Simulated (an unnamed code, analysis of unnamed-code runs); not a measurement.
Computed results, one entry a study.

### Spin states of V_Mg in MgB2C2 (Pnnm)

The cell holds 59 atoms: 11 Mg, 24 B and 24 C. Its edges and angles: a = 8.528 Å, b = 8.528 Å, c = 8.298 Å, α = 90.0°, β = 90.0°, γ = 65.6°. It derives from MgB2C2 (space group Pnnm). Nearest the centre at fractional (0.500, 0.500, 0.667): B48 at 2.31 Å, B51 at 2.33 Å, C53 at 2.35 Å, C34 at 2.35 Å, C54 at 2.36 Å, C35 at 2.36 Å, C56 at 2.44 Å, B44 at 2.44 Å.

* method: plane-wave PAW DFT, PBEsol; single point of a defect supercell from a chosen pattern of moments, total moment held; PAW set soft_1 (and 1 further level or step)
* program: the unnamed code and analysis of the unnamed code runs 0.2.0
* settings of one run: cutoff 420 eV, 1×1×1 k-mesh, smearing width 0.01 eV, host energy dense -542.294 eV/atom, host miss at planned k -0.0105007 eV/atom, planned k 1x1x1 Gamma-centred, pattern (1, 1, 1, 1), neighbours (47, 50, 52, 33), PAW set soft 1, cell from the host's, relaxed in a run of its own
* cost: 8 runs, 76 s in all on 4 threads of Arm Neoverse V1, shared host (the runs of this entry)
* notes: The run is spin-polarised, with a total moment of 4.00 μB a cell (absolute 4.07). One k-point samples the zone, so gaps and level spacings can miss the band edges. Keep in mind: sampling at the zone centre alone can move energies of charged and open-shell states by tenths of an eV or more in cells of this size; the images are only 8.3 Å apart; PBEsol makes the gap too small and tends to spread out bound carriers; force components of up to 0.27 eV/Å remain in a run at the final settings.
* lowest total moment (PBEsol): 0 μB
* next total moment (PBEsol): 2 μB, 0.830 eV higher

Under PBEsol the 8 starts end in 3 distinct energies; a total of 0 μB lies lowest, 0.830 eV under 2 μB. All runs stand on the structure relaxed at a total moment of 0 μB, which favours that state; relaxing each could change the order of states within some tenths of an eV.

[Hosts, paths, dates, database ids (printed as entryN), source tags and the programs' standing remarks are cut or masked in the printed files.]
